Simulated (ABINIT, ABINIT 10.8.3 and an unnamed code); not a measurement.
# Do two plane-wave codes agree on CdF2 (Fm-3m)?

Wanted: a cross-check of GW on CdF2 (Fm-3m) between programs and kinds of potentials.

Main program and level: ABINIT 10.8.3 and the unnamed code; PBE and many-body steps on it, plane waves.

## 1. The structure

Symmetry: Fm-3m, No. 225, cubic system. Conventional cell: a = 5.388 Å, b = 5.388 Å, c = 5.388 Å, α = 90.00°, β = 90.00°, γ = 90.00°. Nearest to Cd lie 8 F at 2.33 Å. Nearest to F lie 4 Cd at 2.33 Å. Farther neighbours and most contacts between anions are not listed.

The cell and positions come from the Crystallography Open Database and are kept as given unless a step says otherwise.

## 2. Empty states on the mesh, 6×6×6 mesh, 276 bands

This step: ABINIT 10.8.3; DFT, PBE, plane waves, norm-conserving pseudopotentials.

The sums over transitions need many empty states on a uniform mesh; this step solves for them.

The input, run.abi:

```
acell 3*1.0 Angstrom
rprim 
  0.000000000000 2.694000000000 2.694000000000
  2.694000000000 -0.000000000000 2.694000000000
  2.694000000000 2.694000000000 -0.000000000000
ntypat 2
znucl 48 9
natom 3
typat 1 2 2
xred 
  0.000000000000 0.000000000000 0.000000000000
  0.250000000000 0.250000000000 0.250000000000
  0.750000000000 0.750000000000 0.750000000000
pp_dirpath "pseudos"
pseudos "Cd.upf, F.upf"
ecut 47
ngkpt 6 6 6
nshiftk 1
shiftk 0 0 0
kptopt 1
chksymbreak 0
irdden 1
istwfk *1
nband 276
prtvol 0
optdriver 6
gwr_task "HDIAGO"
paral_kgb 0
occopt 1
indata_prefix "in"
outdata_prefix "out"
tmpdata_prefix "tmp"
```

Command:

```sh
$ OMP_NUM_THREADS=1 mpirun -n 8 abinit run.abi > log
```

The program printed:

```text
.Version 10.8.3 of ABINIT. v10.8.2 released Aug 2026.

 Symmetries : space group Fm -3 m (#225); Bravais cF (face-center cubic)
[... echo of the input left out ...]
== DATASET  1 ==================================================================
-   mpi_nproc: 8, omp_nthreads: 1 (-1 if OMP is not activated)

--- !DatasetInfo
iteration_state: {dtset: 1, }
dimensions: {natom: 3, nkpt: 16, mband: 276, nsppol: 1, nspinor: 1, nspden: 1, mpw: 4092, }
cutoff_energies: {ecut:  47.0, pawecutdg:  -1.0, }
[...]
Indirect band gap semiconductor
 Fundamental gap:     3.143 (eV)
   VBM:     3.116 (eV) at k: [-3.3333E-01,  5.0000E-01,  1.6667E-01]
   CBM:     6.259 (eV) at k: [ 0.0000E+00,  0.0000E+00,  0.0000E+00]
 Direct gap:         3.619 (eV) at k: [ 0.0000E+00,  0.0000E+00,  0.0000E+00]

== END DATASET(S) ==============================================================
================================================================================

 -outvars: echo values of variables after computation  --------
           etotal      0.0000000000E+00
            nband         276
             nkpt          16
          spgroup         225
 [... the other variables as echoed above ...]

 Calculation completed.
```

It took 86 s on 8 MPI ranks of Arm Neoverse V2, shared host; peak memory 7.6 GiB; 11 min of CPU time.

Numbers from this step:

| Property | Result |
| --- | --- |
| gap | 3.143 eV |
| k of the valence top | -0.3333, 0.5, 0.1667 |
| k of the conduction bottom | 0, 0, 0 |
| least direct gap | 3.619 eV |
| k points computed | 16 |
| lowest point of the top converged band, above the valence top | 189.8734 eV |

On this mesh the gap is 3.143 eV.

The density comes from a self-consistent run that is not shown.

## 3. Screening, 6×6×6 mesh, 119 bands, screening to 176.9 eV

The RPA dielectric matrix is built and inverted for each q.

This step: RPA screening on PBE, plane waves, norm-conserving pseudopotentials.

Changes to run.abi since step 2:

```diff
@@ -21,10 +21,11 @@
 chksymbreak 0
-irdden 1
 istwfk *1
-nband 276
-prtvol 0
-optdriver 6
-gwr_task "HDIAGO"
-paral_kgb 0
 occopt 1
+irdwfk 1
+optdriver 3
+nband 119
+ecuteps 6.5
+inclvkb 2
+awtr 1
+symchi 1
 indata_prefix "in"
```

The program printed:

```text
.Version 10.8.3 of ABINIT. v10.8.2 released Aug 2026.

 Symmetries : space group Fm -3 m (#225); Bravais cF (face-center cubic)
[... echo of the input left out ...]
== DATASET  1 ==================================================================
-   mpi_nproc: 8, omp_nthreads: 1 (-1 if OMP is not activated)

--- !DatasetInfo
iteration_state: {dtset: 1, }
dimensions: {natom: 3, nkpt: 16, mband: 119, nsppol: 1, nspinor: 1, nspden: 1, mpw: 4092, }
cutoff_energies: {ecut:  47.0, pawecutdg:  -1.0, }
electrons: {nelect:   3.40000000E+01, charge:   0.00000000E+00, occopt:   1.00000000E+00, tsmear:   1.00000000E-02, }

 SCREENING: Calculation of the susceptibility and dielectric matrices

 Based on a program developped by R.W. Godby, V. Olevano, G. Onida, and L. Reining.
 Incorporated in ABINIT by V. Olevano, G.-M. Rignanese, and M. Torrent.
.Using double precision arithmetic ; gwpc =  8

[... cell and pseudopotentials left out ...]
--------------------------------------------------------------------------------

 ==== K-mesh for the wavefunctions ====
 Number of points in the irreducible wedge :    16
[... list of points left out ...]
 Together with 48 symmetry operations and time-reversal symmetry
 yields   216 points in the full Brillouin Zone.

 ==== Q-mesh for the screening function ====
 Number of points in the irreducible wedge :    16
[... list of points left out ...]
 Together with 48 symmetry operations and time-reversal symmetry
 yields   216 points in the full Brillouin Zone.

 setmesh: FFT mesh size selected  =    32x   32x   32
          total number of points  =        32768

 vcoul_init : cutoff-mode = AUXILIARY_FUNCTION
 q-points for optical limit:   1
     1)      0.000010    0.000020    0.000030

- screening: taking advantage of time-reversal symmetry
- Maximum band index for partially occupied states nbvw = 17
- Remaining bands to be divided among processors   nbcw = 102
- Number of bands treated by each node ~12

 Number of electrons calculated from density =   34.0000; Expected =   34.0000
 average of density, n =  0.128843
 r_s =    1.2282
 omega_plasma =   34.6246 [eV]

 calculating chi0 at frequencies [eV] :
  1    0.000000E+00    0.000000E+00
  2    0.000000E+00    3.462465E+01

--------------------------------------------------------------------------------
  q-point number  1        q = ( 0.000000, 0.000000, 0.000000) [r.l.u.]
--------------------------------------------------------------------------------
[... chi0 elements left out ...]
 For q-point:  0.000010 0.000020 0.000030
  dielectric constant =   2.7379
  dielectric constant without local fields =   2.9011

  Average fulfillment of the sum rule on Im[epsilon] for q-point    1 :     64.45  [%]
[... wings left out ...]
  q-point number  2        q = ( 0.166667, 0.000000, 0.000000) [r.l.u.]
--------------------------------------------------------------------------------
[... chi0 elements left out ...]
  Average fulfillment of the sum rule on Im[epsilon] for q-point    2 :     80.70  [%]

 [... 14 further q-points ...]
```

Wall time 2 min (8 MPI ranks); peak memory 3.2 GiB; 16 min of CPU time.

This step gave:

```
ε∞ with local fields, on this mesh, along the program's q direction : 2.738
the same without local fields                                       : 2.901
plasma frequency                                                    : 34.62 eV
plane waves in the screening matrix                                 : 181
```

Local fields lower ε∞ by 6 %.

## 4. ABINIT, norm-conserving, Godby-Needs plasmon pole

The self-energy is evaluated for the states that the input lists, and the levels follow from it, in one-shot runs by the linearised quasiparticle equation.

This step: G0W0 on PBE, plane waves, norm-conserving pseudopotentials.

Changes to run.abi since step 3:

```diff
@@ -24,8 +24,17 @@
 irdwfk 1
-optdriver 3
+optdriver 4
 nband 119
+gwcalctyp 0
+ecutsigx 47
+symsigma 1
+nkptgw 2
+kptgw 
+  -0.3333333333 0.5000000000 0.1666666667
+  0.0000000000 0.0000000000 0.0000000000
+bdgw 
+  16 19
+  15 21
 ecuteps 6.5
-inclvkb 2
-awtr 1
-symchi 1
+irdscr 1
+ppmodel 1
 indata_prefix "in"
```

The program printed:

```text
.Version 10.8.3 of ABINIT. v10.8.2 released Aug 2026.

 Symmetries : space group Fm -3 m (#225); Bravais cF (face-center cubic)
[... echo of the input left out ...]
== DATASET  1 ==================================================================
-   mpi_nproc: 8, omp_nthreads: 1 (-1 if OMP is not activated)

--- !DatasetInfo
iteration_state: {dtset: 1, }
dimensions: {natom: 3, nkpt: 16, mband: 119, nsppol: 1, nspinor: 1, nspden: 1, mpw: 4092, }
cutoff_energies: {ecut:  47.0, pawecutdg:  -1.0, }
electrons: {nelect:   3.40000000E+01, charge:   0.00000000E+00, occopt:   1.00000000E+00, tsmear:   1.00000000E-02, }

 SIGMA: Calculation of the GW corrections

 Based on a program developped by R.W. Godby, V. Olevano, G. Onida, and L. Reining.
 Incorporated in ABINIT by V. Olevano, G.-M. Rignanese, and M. Torrent.
.Using double precision arithmetic ; gwpc =  8

[... cell and pseudopotentials left out ...]
--------------------------------------------------------------------------------

 ==== K-mesh for the wavefunctions ====
 Number of points in the irreducible wedge :    16
[... list of points left out ...]
 Together with 48 symmetry operations and time-reversal symmetry
 yields   216 points in the full Brillouin Zone.

 ==== Q-mesh for screening function ====
 Number of points in the irreducible wedge :    16
[... list of points left out ...]
 Together with 48 symmetry operations and time-reversal symmetry
 yields   216 points in the full Brillouin Zone.

 vcoul_init : cutoff-mode = AUXILIARY_FUNCTION
 q-points for optical limit:   1
     1)      0.000010    0.000020    0.000030
 setmesh: FFT mesh size selected  =    45x   45x   45
          total number of points  =        91125

 Number of electrons calculated from density =   34.0000; Expected =   34.0000
 average of density, n =  0.128843
 r_s =    1.2282
 omega_plasma =   34.6246 [eV]

 === KS Band Gaps ===
  >>>> For spin  1
   Minimum direct gap =   3.6194 [eV], located at k-point      :   0.0000  0.0000  0.0000
   Fundamental gap    =   3.1435 [eV], Top of valence bands at :  -0.3333  0.5000  0.1667
                                       Bottom of conduction at :   0.0000  0.0000  0.0000
 SIGMA fundamental parameters:
 PLASMON POLE MODEL  1
 number of plane-waves for SigmaX                 4015
 number of plane-waves for SigmaC and W            181
 number of plane-waves for wavefunctions          4015
 number of bands                                   119
 number of independent spin polarizations            1
 number of spinorial components                      1
 number of k-points in IBZ                          16
 number of q-points in IBZ                          16
 number of symmetry operations                      48
 number of k-points in BZ                          216
 number of q-points in BZ                          216
 number of frequencies for dSigma/dE                 9
 frequency step for dSigma/dE [eV]                0.25
 number of omega for Sigma on real axis              0
 max omega for Sigma on real axis  [eV]           0.00
 zcut for avoiding poles [eV]                     0.10

 EPSILON^-1 parameters (SCR file):
 dimension of the eps^-1 matrix on file            181
 dimension of the eps^-1 matrix used               181
 number of plane-waves for wavefunctions          4015
 number of bands                                   119
 number of q-points in IBZ                          16
 number of frequencies                               2
 number of real frequencies                          1
 number of imag frequencies                          1

 matrix elements of self-energy operator (all in [eV])

 Perturbative Calculation

--- !SelfEnergy_ee
iteration_state: {dtset: 1, }
kpoint     : [  -0.333,    0.500,    0.167, ]
spin       : 1
KS_gap     :    8.104
QP_gap     :   11.365
Delta_QP_KS:    3.261
data: !SigmaeeData |
     Band     E0 <VxcDFT>   SigX SigC(E0)      Z dSigC/dE  Sig(E)    E-E0       E
       16   2.556 -23.170 -30.675   5.736   0.793  -0.261 -24.573  -1.403   1.154
       17   3.116 -24.363 -31.626   5.549   0.803  -0.245 -25.739  -1.376   1.739
       18  11.220 -16.654 -10.660  -3.790   0.855  -0.170 -14.770   1.884  13.104
       19  13.841 -12.430  -7.075  -3.990   0.866  -0.155 -11.248   1.182  15.023

--- !SelfEnergy_ee
iteration_state: {dtset: 1, }
kpoint     : [   0.000,    0.000,    0.000, ]
spin       : 1
KS_gap     :    3.619
QP_gap     :    6.079
Delta_QP_KS:    2.459
data: !SigmaeeData |
     Band     E0 <VxcDFT>   SigX SigC(E0)      Z dSigC/dE  Sig(E)    E-E0       E
       15   2.640 -24.993 -32.399   5.400   0.816  -0.226 -26.630  -1.637   1.003
       16   2.640 -24.993 -32.399   5.400   0.816  -0.226 -26.630  -1.637   1.003
       17   2.640 -24.993 -32.399   5.400   0.816  -0.226 -26.630  -1.637   1.003
       18   6.259 -12.403  -8.016  -3.447   0.875  -0.143 -11.581   0.823   7.082
       19  15.876 -10.203  -4.681  -4.287   0.877  -0.140  -9.120   1.083  16.958
       20  15.876 -10.203  -4.681  -4.287   0.877  -0.140  -9.120   1.083  16.958
       21  15.876 -10.203  -4.681  -4.287   0.877  -0.140  -9.120   1.083  16.958

== END DATASET(S) ==============================================================
================================================================================

 -outvars: echo values of variables after computation  --------
           etotal      0.0000000000E+00
            nband         119
             nkpt          16
          spgroup         225
 [... the other variables as echoed above ...]

 Calculation completed.
```

Wall time 13 s (8 MPI ranks); peak memory 2.5 GiB; 99 s of CPU time.

Numbers from this step:

```
G0W0 gap on the points computed              : 5.343 eV
starting gap on the mesh                     : 3.143 eV
k of the valence top                         : -0.3333, 0.5, 0.1667
k of the conduction bottom                   : 0, 0, 0
Z at the valence top                         : 0.803
Z at the conduction bottom                   : 0.875
least direct G0W0 gap on the computed points : 6.079 eV
```

The gap on the mesh goes from 3.14 eV to 5.34 eV, a correction of +2.20 eV.

## 5. Screening, 6×6×6 mesh, 119 bands, screening to 176.9 eV

This step: RPA screening on PBE, plane waves, norm-conserving pseudopotentials.

Changes to run.abi since step 4:

```diff
@@ -24,17 +24,14 @@
 irdwfk 1
-optdriver 4
+optdriver 3
 nband 119
-gwcalctyp 0
-ecutsigx 47
-symsigma 1
-nkptgw 2
-kptgw 
-  -0.3333333333 0.5000000000 0.1666666667
-  0.0000000000 0.0000000000 0.0000000000
-bdgw 
-  16 19
-  15 21
 ecuteps 6.5
-irdscr 1
-ppmodel 1
+inclvkb 2
+awtr 1
+symchi 1
+gwcalctyp 2
+nfreqre 16
+freqremax 40 eV
+nfreqim 8
+spmeth 1
+nomegasf 120
 indata_prefix "in"
```

The program printed:

```text
.Version 10.8.3 of ABINIT. v10.8.2 released Aug 2026.

 Symmetries : space group Fm -3 m (#225); Bravais cF (face-center cubic)
[... echo of the input left out ...]
== DATASET  1 ==================================================================
-   mpi_nproc: 8, omp_nthreads: 1 (-1 if OMP is not activated)

--- !DatasetInfo
iteration_state: {dtset: 1, }
dimensions: {natom: 3, nkpt: 16, mband: 119, nsppol: 1, nspinor: 1, nspden: 1, mpw: 4092, }
cutoff_energies: {ecut:  47.0, pawecutdg:  -1.0, }
electrons: {nelect:   3.40000000E+01, charge:   0.00000000E+00, occopt:   1.00000000E+00, tsmear:   1.00000000E-02, }

 SCREENING: Calculation of the susceptibility and dielectric matrices

 Based on a program developped by R.W. Godby, V. Olevano, G. Onida, and L. Reining.
 Incorporated in ABINIT by V. Olevano, G.-M. Rignanese, and M. Torrent.
.Using double precision arithmetic ; gwpc =  8

[... cell and pseudopotentials left out ...]
--------------------------------------------------------------------------------

 ==== K-mesh for the wavefunctions ====
 Number of points in the irreducible wedge :    16
[... list of points left out ...]
 Together with 48 symmetry operations and time-reversal symmetry
 yields   216 points in the full Brillouin Zone.

 ==== Q-mesh for the screening function ====
 Number of points in the irreducible wedge :    16
[... list of points left out ...]
 Together with 48 symmetry operations and time-reversal symmetry
 yields   216 points in the full Brillouin Zone.

 setmesh: FFT mesh size selected  =    32x   32x   32
          total number of points  =        32768

 vcoul_init : cutoff-mode = AUXILIARY_FUNCTION
 q-points for optical limit:   1
     1)      0.000010    0.000020    0.000030

- screening: taking advantage of time-reversal symmetry
- Maximum band index for partially occupied states nbvw = 17
- Remaining bands to be divided among processors   nbcw = 102
- Number of bands treated by each node ~12

 Number of electrons calculated from density =   34.0000; Expected =   34.0000
 average of density, n =  0.128843
 r_s =    1.2282
 omega_plasma =   34.6246 [eV]

 calculating chi0 at frequencies [eV] :
  1    0.000000E+00    0.000000E+00
  2    2.666667E+00    0.000000E+00
  3    5.333333E+00    0.000000E+00
[...]
23    0.000000E+00    8.818295E+01
 24    0.000000E+00    1.241626E+02

--------------------------------------------------------------------------------
  q-point number  1        q = ( 0.000000, 0.000000, 0.000000) [r.l.u.]
--------------------------------------------------------------------------------
[... chi0 elements left out ...]
  [... further frequencies ...]

 No. of calculated frequencies >  15, stop printing
 For q-point:  0.000010 0.000020 0.000030
  dielectric constant =   2.7612
  dielectric constant without local fields =   2.9254

  Average fulfillment of the sum rule on Im[epsilon] for q-point    1 :     64.45  [%]
[... wings left out ...]
  q-point number  2        q = ( 0.166667, 0.000000, 0.000000) [r.l.u.]
--------------------------------------------------------------------------------
[... chi0 elements left out ...]
  [... further frequencies ...]

 No. of calculated frequencies >  15, stop printing
  Average fulfillment of the sum rule on Im[epsilon] for q-point    2 :     80.71  [%]

 [... 14 further q-points ...]
```

It took 2.8 min on 8 MPI ranks; peak memory 3.5 GiB.

Numbers from this step:

```
ε∞ with local fields, on this mesh, along the program's q direction : 2.761
the same without local fields                                       : 2.925
plasma frequency                                                    : 34.62 eV
plane waves in the screening matrix                                 : 181
```

(Part 1 of 2 ends here.)

[Paths, hosts, dates, memory and timing lines, banners, echoed tables and standing remarks are left out of the program output.]

[Logs are printed without paths, hosts, clocks, repeated set-up lines and the standing remarks that a program may print on its own settings, such as how far it seeks lower states.]

[Runs of the session that timed out or met a known fault of the program may be left out.]

[Hosts, paths, dates, database ids (printed as entryN), source tags and the programs' standing remarks are cut or masked in the printed files.]

[G0W0 gaps are taken among the corrected bands and points alone; a level outside them can change the order at an edge.]

[Where the unnamed code stands beside ABINIT at settings called matched, ABINIT's density can come from a denser mesh and the files from another edition; pairs whose starting gaps differed by over 0.03 eV were left out, so agreement reads better than it is.]
